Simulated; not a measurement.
# Cost against accuracy in the optics of BN

Settings are changed, step by step, from a base run on BN. The cell comes from an older database entry, whose edges can differ from later determinations, mostly by under a per cent.

Program: an electronic-structure code. Level of theory: DFT, PBE, plane-wave PAW, default files, scalar-relativistic, independent-particle optical response without local fields. Results are calculated unless marked as measured.

The database entry behind the starting cell has ideal inner coordinates that were not refined, so it need not match the best structure at ambient conditions.

### Step 1. Set-up

Symmetry: P6_3mc, No. 186, hexagonal system. The conventional cell has a = 2.536 Å, b = 2.536 Å, c = 4.199 Å, α = 90.00°, β = 90.00°, γ = 120.00°. Nearest to N lie 4 B at 1.56 to 1.57 Å. B has 4 N at 1.56 to 1.57 Å nearest. Farther neighbours and most contacts between anions are not listed.

Coordinates:

```
N B
1.0
     2.53600    0.00000    0.00000
    -1.26800    2.19624    0.00000
     0.00000    0.00000    4.19900
N B
2 2
Direct
  0.33333 0.66667 0.87500
  0.66667 0.33333 0.37500
  0.33333 0.66667 0.50000
  0.66667 0.33333 0.00000
```

### Step 2. Spectrum

The spectrum is a sum over vertical transitions between filled and empty bands at the fixed density, so many empty bands are needed.

Input file input.yaml:

```yaml
crystal:
  lattice:
    - [2.536, 0.0, 0.0]
    - [-1.268, 2.196240424, 0.0]
    - [0.0, 0.0, 4.199]
  atoms:
    - { symbol: "N", position: [0.3333333333, 0.6666666667, 0.875] }
    - { symbol: "N", position: [0.6666666667, 0.3333333333, 0.375] }
    - { symbol: B, position: [0.3333333333, 0.6666666667, 0.5] }
    - { symbol: B, position: [0.6666666667, 0.3333333333, 0.0] }
kpoints:
  mp_grid: { grid: [11, 11, 6] }
scf:
  occupations: { method: fixed }
hamiltonian:
  xc: pbe
  pseudopotentials: { kind: paw }
output:
  optics:
    e_range: [0, 14]
    de: 0.05
    sigma: 0.1
    nscf_kmesh: { grid: [12, 12, 5] }
    bands: { spectra_wanted_up_to: 14 }
```

Run with:

```sh
$ dft run input.yaml --threads 4 --pin off --max-ram 8192MiB --backend cpu --events-out ev --progress --plain --runs-dir out
```

Numbers of over 12 decimals in the logs are rounded to 6 here.

The log of the run:

```text
[...]
Crystal: 4 atoms, lattice volume = 23.387 Å³
Basis set: ecut = 420 eV, 465 PW (Γ)
Bands: 12, of which v1, the nominal top of the filled ones, is band 8 counted from 1 (7 counted from 0)
[...]
Space group: P63mc (ITA 186), of the structure as read, at distance tolerance 2.9e-5 Å
k-points: 64 of 726 (time reversal used)
[...]
preconditioner: auto → none  [insulator: Δε(μ)=5.370 eV  Ē_g=17.751 eV  n_scr=2 (ndim 8)  ℏωp=30.7 eV  f_vac=0.000  ε∞_Penn≈4.0]
[...]
SCF 1 converged in 7 iterations: F = -1084.470766 eV  dr2 = 6.12e-13
[...]
SCF converged after 7 iterations
Free energy (F): -1084.470766 eV
[...]
Fermi energy:    11.493928 eV
[...]
(head of the table of spectra)
# eps_inf(xx yy zz) = 4.650894 4.650894 4.819451
# eps_inf_bands = all
# eps_inf_summed_bands(xx yy zz) = 4.546395 4.546395 4.709303
# eps_inf_completed(xx yy zz) = 4.650894 4.650894 4.819451
# k_sum = mesh_cells
# eps2_relative_error = 0.0006
# eps_inf_relative_error = 0.0058
# f_sum_n_eff(xx yy zz) = 11.714911 11.714911 11.669706 of n_electrons = 16.000000
# f_sum_n_eff_momentum_only(xx yy zz) = 12.887916 12.887916 12.876371
# n_bands = 19
# n_bands_set_by = photon_energy
# valid_up_to_ev = 21.488295
# evaluated_top_ev = 45.500000
# all_electron_strengths = true
# band_completion = completed
# lanczos_steps = 5
# wanted_up_to_ev = 14.000000
# change_inside_cells = 0.0004 (estimated)
```

The job ended after 51 s (4 threads of Intel Xeon at 2.50GHz (Skylake/Cascade Lake), shared host; peak memory 0.55 GiB).

Read-outs, printed or worked out from the files:

- electronic dielectric constant ε∞, mean over x, y and z (by symmetry where fewer were run): 4.707
- absorption onset, first axis (α over 10⁴ cm⁻¹, or the direct gap if that lies higher): 8.508 eV
- main peak of Im epsilon, first axis: 10.77 eV
- least direct gap on the mesh: 8.361 eV
- bands summed: 19
- spectra valid up to: 21.49 eV
- program's estimate of the k-sum error in Im epsilon: 0.06 %
- electrons in the f-sum: 11.71

Im ε against photon energy; read off at these points:

```csv
photon energy (eV),E ∥ x or y,E ∥ z
8.00,0,0
8.50,0.0598,0.297
9.00,0.608,2.61
9.50,1.62,5.30
10.00,3.79,10.1
10.50,10.1,14.0
10.65,16.5,15.6
10.75,18.6,15.3
11.00,15.9,14.7
11.50,12.8,9.87
11.80,14.3,9.01
12.00,12.9,8.56
12.50,9.33,7.52
13.00,7.73,8.31
13.50,8.16,9.98
14.00,8.08,8.23
```

The Im ε (E ∥ x or y) has its highest peak at 10.8 eV. 

### Step 3. Scissors of 0.4 eV

The gap is opened by hand; the transitions move up and the static response falls.

Edit input.yaml of step 2 so:

```diff
@@ -22,2 +22,3 @@
     sigma: 0.1
+    scissors: 0.4
     nscf_kmesh: { grid: [12, 12, 5] }
```

The log of the run:

```text
[...]
Crystal: 4 atoms, lattice volume = 23.387 Å³
Basis set: ecut = 420 eV, 465 PW (Γ)
Bands: 12, of which v1, the nominal top of the filled ones, is band 8 counted from 1 (7 counted from 0)
[...]
k-points: 64 of 726 (time reversal used)
[...]
SCF 1 converged in 7 iterations: F = -1084.470766 eV  dr2 = 6.12e-13
[...]
SCF converged after 7 iterations
Free energy (F): -1084.470766 eV
[...]
Fermi energy:    11.493928 eV
[...]
(head of the table of spectra)
# eps_inf(xx yy zz) = 4.542215 4.542215 4.701738
# eps_inf_bands = all
# eps_inf_summed_bands(xx yy zz) = 4.438764 4.438764 4.592733
# eps_inf_completed(xx yy zz) = 4.542215 4.542215 4.701738
# k_sum = mesh_cells
# eps2_relative_error = 0.0006
# eps_inf_relative_error = 0.0059
# f_sum_n_eff(xx yy zz) = 11.714911 11.714911 11.669706 of n_electrons = 16.000000
# f_sum_n_eff_momentum_only(xx yy zz) = 12.887916 12.887916 12.876371
# n_bands = 19
# n_bands_set_by = photon_energy
# valid_up_to_ev = 21.888295
# evaluated_top_ev = 45.900000
# all_electron_strengths = true
# band_completion = completed
# lanczos_steps = 5
# wanted_up_to_ev = 14.000000
# change_inside_cells = 0.0004 (estimated)
```

Run time: 42 s. Hardware: 4 threads; peak memory 0.55 GiB; 1.9 min of CPU time.

Numbers from this step:

| Quantity | Value |
| --- | --- |
| electronic dielectric constant ε∞, mean over x, y and z (by symmetry where fewer were run) | 4.595 |
| absorption onset, first axis (α over 10⁴ cm⁻¹, or the direct gap if that lies higher) | 8.905 eV |
| main peak of Im epsilon, first axis | 11.17 eV |
| least direct gap on the mesh | 8.761 eV |
| spectra valid up to | 21.89 eV |

The runs together, line E ∥ x or y. Im ε, E ∥ x or y against photon energy; read off at these points:

```csv
photon energy (eV),base run,scissors of 0.4 eV
8.250,7.4e-4,0
8.500,0.0598,0
8.750,0.389,0.00808
9.000,0.608,0.192
9.250,0.948,0.467
9.500,1.62,0.725
9.750,2.50,1.15
10.000,3.79,2.06
10.250,8.20,2.79
10.500,10.1,5.72
10.750,18.6,8.94
11.000,15.9,14.0
11.150,13.7,18.6
11.250,13.1,18.1
11.500,12.8,14.2
11.750,14.2,12.8
11.800,14.3,12.8
12.000,12.9,13.2
12.250,10.9,14.1
12.500,9.33,12.1
12.750,8.32,10.2
13.000,7.73,8.86
13.250,7.76,8.07
13.500,8.16,7.66
13.750,8.69,7.92
14.000,8.08,8.28
```

ε∞ goes from 4.71 to 4.60, the least direct gap goes from 8.36 to 8.76 eV, the onset goes from 8.51 to 8.91 eV and the main peak goes from 10.8 to 11.2 eV, at about the same cost.

### Step 4. Scissors of 0.8 eV

A scissors shift moves all empty bands up rigidly, as a cheap stand-in for the quasiparticle correction.

Edit input.yaml of step 3 so:

```diff
@@ -22,3 +22,3 @@
     sigma: 0.1
-    scissors: 0.4
+    scissors: 0.8
     nscf_kmesh: { grid: [12, 12, 5] }
```

The log of the run:

```text
[...]
Crystal: 4 atoms, lattice volume = 23.387 Å³
Basis set: ecut = 420 eV, 465 PW (Γ)
Bands: 12, of which v1, the nominal top of the filled ones, is band 8 counted from 1 (7 counted from 0)
[...]
k-points: 64 of 726 (time reversal used)
[...]
SCF 1 converged in 7 iterations: F = -1084.470766 eV  dr2 = 6.12e-13
[...]
SCF converged after 7 iterations
Free energy (F): -1084.470766 eV
[...]
Fermi energy:    11.493928 eV
[...]
(head of the table of spectra)
# eps_inf(xx yy zz) = 4.440908 4.440908 4.592997
# eps_inf_bands = all
# eps_inf_summed_bands(xx yy zz) = 4.308794 4.308794 4.443417
# eps_inf_completed(xx yy zz) = 4.440908 4.440908 4.592997
# k_sum = mesh_cells
# eps2_relative_error = 0.0006
# eps_inf_relative_error = 0.0057
# f_sum_n_eff(xx yy zz) = 11.303454 11.303454 11.126339 of n_electrons = 16.000000
# f_sum_n_eff_momentum_only(xx yy zz) = 12.576836 12.576836 12.491017
# n_bands = 18
# n_bands_set_by = photon_energy
# valid_up_to_ev = 20.912384
# evaluated_top_ev = 45.150000
# all_electron_strengths = true
# band_completion = completed
# lanczos_steps = 6
# wanted_up_to_ev = 14.000000
# change_inside_cells = 0.0007 (estimated)
```

Run time: 39 s. Hardware: 4 threads; peak memory 0.55 GiB; 1.8 min of CPU time.

This step gave:

| Item | Value |
| --- | --- |
| electronic dielectric constant ε∞, mean over x, y and z (by symmetry where fewer were run) | 4.492 |
| absorption onset, first axis (α over 10⁴ cm⁻¹, or the direct gap if that lies higher) | 9.302 eV |
| main peak of Im epsilon, first axis | 11.57 eV |
| least direct gap on the mesh | 9.161 eV |
| bands summed | 18 |
| spectra valid up to | 20.91 eV |
| electrons in the f-sum | 11.30 |

The runs together, line E ∥ x or y. Table of Im ε, E ∥ x or y by photon energy; read off at these points:

```csv
photon energy (eV),base run,scissors of 0.8 eV
8.250,7.4e-4,0
8.500,0.0598,0
8.750,0.389,0
9.000,0.608,1.3e-4
9.250,0.948,0.0322
9.500,1.62,0.343
9.750,2.50,0.557
10.000,3.79,0.866
10.250,8.20,1.42
10.500,10.1,2.39
10.750,18.6,3.29
11.000,15.9,7.64
11.250,13.1,9.38
11.500,12.8,18.0
11.550,13.0,18.6
11.750,14.2,16.8
11.800,14.3,15.9
12.000,12.9,13.3
12.250,10.9,12.8
12.500,9.33,13.9
12.750,8.32,13.3
13.000,7.73,11.3
13.250,7.76,9.60
13.500,8.16,8.48
13.750,8.69,7.83
14.000,8.08,7.71
```

ε∞ goes from 4.71 to 4.49, the least direct gap goes from 8.36 to 9.16 eV, the onset goes from 8.51 to 9.30 eV and the main peak goes from 10.8 to 11.6 eV, in 76 % of the base run's time.

### Step 5. Scissors of 1.2 eV

Edit input.yaml of step 4 so:

```diff
@@ -22,3 +22,3 @@
     sigma: 0.1
-    scissors: 0.8
+    scissors: 1.2
     nscf_kmesh: { grid: [12, 12, 5] }
```

The log of the run:

```text
[...]
Crystal: 4 atoms, lattice volume = 23.387 Å³
Basis set: ecut = 420 eV, 465 PW (Γ)
Bands: 12, of which v1, the nominal top of the filled ones, is band 8 counted from 1 (7 counted from 0)
[...]
k-points: 64 of 726 (time reversal used)
[...]
SCF 1 converged in 7 iterations: F = -1084.470766 eV  dr2 = 6.12e-13
[...]
SCF converged after 7 iterations
Free energy (F): -1084.470766 eV
[...]
Fermi energy:    11.493928 eV
[...]
(head of the table of spectra)
# eps_inf(xx yy zz) = 4.344798 4.344798 4.489388
# eps_inf_bands = all
# eps_inf_summed_bands(xx yy zz) = 4.214101 4.214101 4.341501
# eps_inf_completed(xx yy zz) = 4.344798 4.344798 4.489388
# k_sum = mesh_cells
# eps2_relative_error = 0.0006
# eps_inf_relative_error = 0.0057
# f_sum_n_eff(xx yy zz) = 11.303454 11.303454 11.126339 of n_electrons = 16.000000
# f_sum_n_eff_momentum_only(xx yy zz) = 12.576836 12.576836 12.491017
# n_bands = 18
# n_bands_set_by = photon_energy
# valid_up_to_ev = 21.312384
# evaluated_top_ev = 45.550000
# all_electron_strengths = true
# band_completion = completed
# lanczos_steps = 6
# wanted_up_to_ev = 14.000000
# change_inside_cells = 0.0007 (estimated)
```

It took 37 s on 4 threads; peak memory 0.55 GiB; 1.9 min of CPU time.

Numbers from this step:

| Property | Result |
| --- | --- |
| electronic dielectric constant ε∞, mean over x, y and z (by symmetry where fewer were run) | 4.393 |
| absorption onset, first axis (α over 10⁴ cm⁻¹, or the direct gap if that lies higher) | 9.699 eV |
| main peak of Im epsilon, first axis | 11.97 eV |
| least direct gap on the mesh | 9.561 eV |
| spectra valid up to | 21.31 eV |

The Im ε, E ∥ x or y has structure finer than the step of the table below, so its rows give means over 0.5 eV, whole bins alone (the curve runs from 0 to 14 eV). Peaks (eV: height): base run 10.75: 18.6; scissors of 1.2 eV 11.95: 18.6.

The runs together, line E ∥ x or y. The Im ε, E ∥ x or y by photon energy; means over each step:

```csv
photon energy (eV),base run,scissors of 1.2 eV
8.0,5.1e-5,0
8.5,0.124,0
9.0,0.628,0
9.5,1.67,0.0177
10.0,4.56,0.416
10.5,12.0,1.11
11.0,15.9,2.79
11.5,13.1,8.27
12.0,12.8,16.7
12.5,9.43,13.2
13.0,7.85,13.6
13.5,8.17,10.6
```

ε∞ goes from 4.71 to 4.39, the least direct gap goes from 8.36 to 9.56 eV, the onset goes from 8.51 to 9.70 eV and the main peak goes from 10.8 to 12.0 eV, in 71 % of the base run's time.

### Step 6. Scissors of 1.6 eV

Edit input.yaml of step 5 so:

```diff
@@ -22,3 +22,3 @@
     sigma: 0.1
-    scissors: 1.2
+    scissors: 1.6
     nscf_kmesh: { grid: [12, 12, 5] }
```

The log of the run:

```text
[...]
Crystal: 4 atoms, lattice volume = 23.387 Å³
Basis set: ecut = 420 eV, 465 PW (Γ)
Bands: 12, of which v1, the nominal top of the filled ones, is band 8 counted from 1 (7 counted from 0)
[...]
k-points: 64 of 726 (time reversal used)
[...]
SCF 1 converged in 7 iterations: F = -1084.470766 eV  dr2 = 6.12e-13
[...]
SCF converged after 7 iterations
Free energy (F): -1084.470766 eV
[...]
Fermi energy:    11.493928 eV
[...]
(head of the table of spectra)
# eps_inf(xx yy zz) = 4.254155 4.254155 4.391884
# eps_inf_bands = all
# eps_inf_summed_bands(xx yy zz) = 4.124840 4.124840 4.245648
# eps_inf_completed(xx yy zz) = 4.254155 4.254155 4.391884
# k_sum = mesh_cells
# eps2_relative_error = 0.0006
# eps_inf_relative_error = 0.0057
# f_sum_n_eff(xx yy zz) = 11.303454 11.303454 11.126339 of n_electrons = 16.000000
# f_sum_n_eff_momentum_only(xx yy zz) = 12.576836 12.576836 12.491017
# n_bands = 18
# n_bands_set_by = photon_energy
# valid_up_to_ev = 21.712384
# evaluated_top_ev = 45.950000
# all_electron_strengths = true
# band_completion = completed
# lanczos_steps = 6
# wanted_up_to_ev = 14.000000
# change_inside_cells = 0.0007 (estimated)
```

The job ended after 36 s (4 threads; peak memory 0.55 GiB; 1.9 min of CPU time).

Numbers from this step:

```
electronic dielectric constant ε∞, mean over x, y and z (by symmetry where fewer were run) : 4.300
absorption onset, first axis (α over 10⁴ cm⁻¹, or the direct gap if that lies higher)      : 10.09 eV
main peak of Im epsilon, first axis                                                        : 12.37 eV
least direct gap on the mesh                                                               : 9.961 eV
spectra valid up to                                                                        : 21.71 eV
```

The Im ε, E ∥ x or y has structure finer than the step of the table below, so its rows give means over 0.5 eV, whole bins alone (the curve runs from 0 to 14 eV). Peaks (eV: height): base run 10.75: 18.6; scissors of 1.6 eV 12.35: 18.6.

The runs together, line E ∥ x or y. Im ε, E ∥ x or y against photon energy; means over each step:

```csv
photon energy (eV),base run,scissors of 1.6 eV
8.0,5.1e-5,0
8.5,0.124,0
9.0,0.628,0
9.5,1.67,0
10.0,4.56,0.0563
10.5,12.0,0.522
11.0,15.9,1.37
11.5,13.1,3.53
12.0,12.8,9.94
12.5,9.43,16.8
13.0,7.85,13.0
13.5,8.17,13.4
```

ε∞ goes from 4.71 to 4.30, the least direct gap goes from 8.36 to 9.96 eV, the onset goes from 8.51 to 10.1 eV and the main peak goes from 10.8 to 12.4 eV, in 70 % of the base run's time.

### Step 7. Scissors of 2 eV

Edit input.yaml of step 6 so:

```diff
@@ -22,3 +22,3 @@
     sigma: 0.1
-    scissors: 1.6
+    scissors: 2.0
     nscf_kmesh: { grid: [12, 12, 5] }
```

The log of the run:

```text
[...]
Crystal: 4 atoms, lattice volume = 23.387 Å³
Basis set: ecut = 420 eV, 465 PW (Γ)
Bands: 12, of which v1, the nominal top of the filled ones, is band 8 counted from 1 (7 counted from 0)
[...]
k-points: 64 of 726 (time reversal used)
[...]
SCF 1 converged in 7 iterations: F = -1084.470766 eV  dr2 = 6.12e-13
[...]
SCF converged after 7 iterations
Free energy (F): -1084.470766 eV
[...]
Fermi energy:    11.493928 eV
[...]
(head of the table of spectra)
# eps_inf(xx yy zz) = 4.168561 4.168561 4.300339
# eps_inf_bands = all
# eps_inf_summed_bands(xx yy zz) = 4.000491 4.000491 4.114016
# eps_inf_completed(xx yy zz) = 4.168561 4.168561 4.300339
# k_sum = mesh_cells
# eps2_relative_error = 0.0007
# eps_inf_relative_error = 0.0070
# f_sum_n_eff(xx yy zz) = 10.822783 10.822783 10.635616 of n_electrons = 16.000000
# f_sum_n_eff_momentum_only(xx yy zz) = 12.203061 12.203061 12.143820
# n_bands = 17
# n_bands_set_by = photon_energy
# valid_up_to_ev = 19.720569
# evaluated_top_ev = 45.400000
# all_electron_strengths = true
# band_completion = completed
# lanczos_steps = 6
# wanted_up_to_ev = 14.000000
# change_inside_cells = 0.0011 (estimated)
```

Run time: 36 s. Hardware: 4 threads; peak memory 0.53 GiB.

Read-outs, printed or worked out from the files:

- electronic dielectric constant ε∞, mean over x, y and z (by symmetry where fewer were run): 4.212
- absorption onset, first axis (α over 10⁴ cm⁻¹, or the direct gap if that lies higher): 10.49 eV
- main peak of Im epsilon, first axis: 12.77 eV
- least direct gap on the mesh: 10.36 eV
- bands summed: 17
- spectra valid up to: 19.72 eV
- program's estimate of the k-sum error in Im epsilon: 0.07 %
- electrons in the f-sum: 10.82

The Im ε, E ∥ x or y has structure finer than the step of the table below, so its rows give means over 0.5 eV, whole bins alone (the curve runs from 0 to 14 eV). Peaks (eV: height): base run 10.75: 18.6; scissors of 2 eV 12.75: 18.6.

The runs together, line E ∥ x or y. Table of Im ε, E ∥ x or y by photon energy; means over each step:

```csv
photon energy (eV),base run,scissors of 2 eV
8.0,5.1e-5,0
8.5,0.124,0
9.0,0.628,0
9.5,1.67,0
10.0,4.56,5.1e-5
10.5,12.0,0.124
11.0,15.9,0.628
11.5,13.1,1.67
12.0,12.8,4.56
12.5,9.43,12.0
13.0,7.85,15.9
13.5,8.17,13.1
```

ε∞ goes from 4.71 to 4.21, the least direct gap goes from 8.36 to 10.4 eV, the onset goes from 8.51 to 10.5 eV and the main peak goes from 10.8 to 12.8 eV, in 70 % of the base run's time.

### Step 8. Runs side by side

Times are for 4 threads of Intel Xeon at 2.50GHz (Skylake/Cascade Lake), shared host. The runs compared:

```csv
no.,run,"electronic dielectric constant ε∞, mean over x, y and z (by symmetry where fewer were run)",least direct gap on the mesh (eV),"absorption onset, first axis (α over 10⁴ cm⁻¹, or the direct gap if that lies higher) (eV)","main peak of Im epsilon, first axis (eV)",time,memory (GiB)
1,spectrum,4.707,8.361,8.508,10.77,51 s,0.55
2,scissors of 0.4 eV,4.595,8.761,8.905,11.17,42 s,0.55
3,scissors of 0.8 eV,4.492,9.161,9.302,11.57,39 s,0.55
4,scissors of 1.2 eV,4.393,9.561,9.699,11.97,37 s,0.55
5,scissors of 1.6 eV,4.300,9.961,10.09,12.37,36 s,0.55
6,scissors of 2 eV,4.212,10.36,10.49,12.77,36 s,0.53
```

### Step 9. Results

| Item | Value |
| --- | --- |
| electronic dielectric constant ε∞, mean over x, y and z (by symmetry where fewer were run) (independent particles) | 4.71 |
| absorption onset, first axis (α over 10⁴ cm⁻¹, or the direct gap if that lies higher) | 8.51 eV |
| main peak of Im epsilon, first axis | 10.8 eV |

ε∞ moves most in “scissors of 2 eV” (-11 %), “scissors of 1.6 eV” (-9 %) and “scissors of 1.2 eV” (-7 %). The absorption coefficient passes 10⁴ cm⁻¹ at 8.51 eV, in the ultraviolet, so the visible is passed. Across the runs of step 8 the electronic dielectric constant ε∞, mean over x, y and z (by symmetry where fewer were run) runs from 4.21 (scissors of 2 eV) to 4.71 (spectrum). Excitons and phonon-assisted transitions are missing, and so are local fields; PBE gaps are as a rule too small, which pulls the onset down and ε∞ up. In the base run ε includes the program's bounded estimate of what the bands above those summed add.

[Logs are printed without paths, hosts, clocks, repeated set-up lines and the standing remarks that a program may print on its own settings, such as how far it seeks lower states.]

[Hosts, paths, dates, database ids (printed as entryN), source tags and the programs' standing remarks are cut or masked in the printed files.]
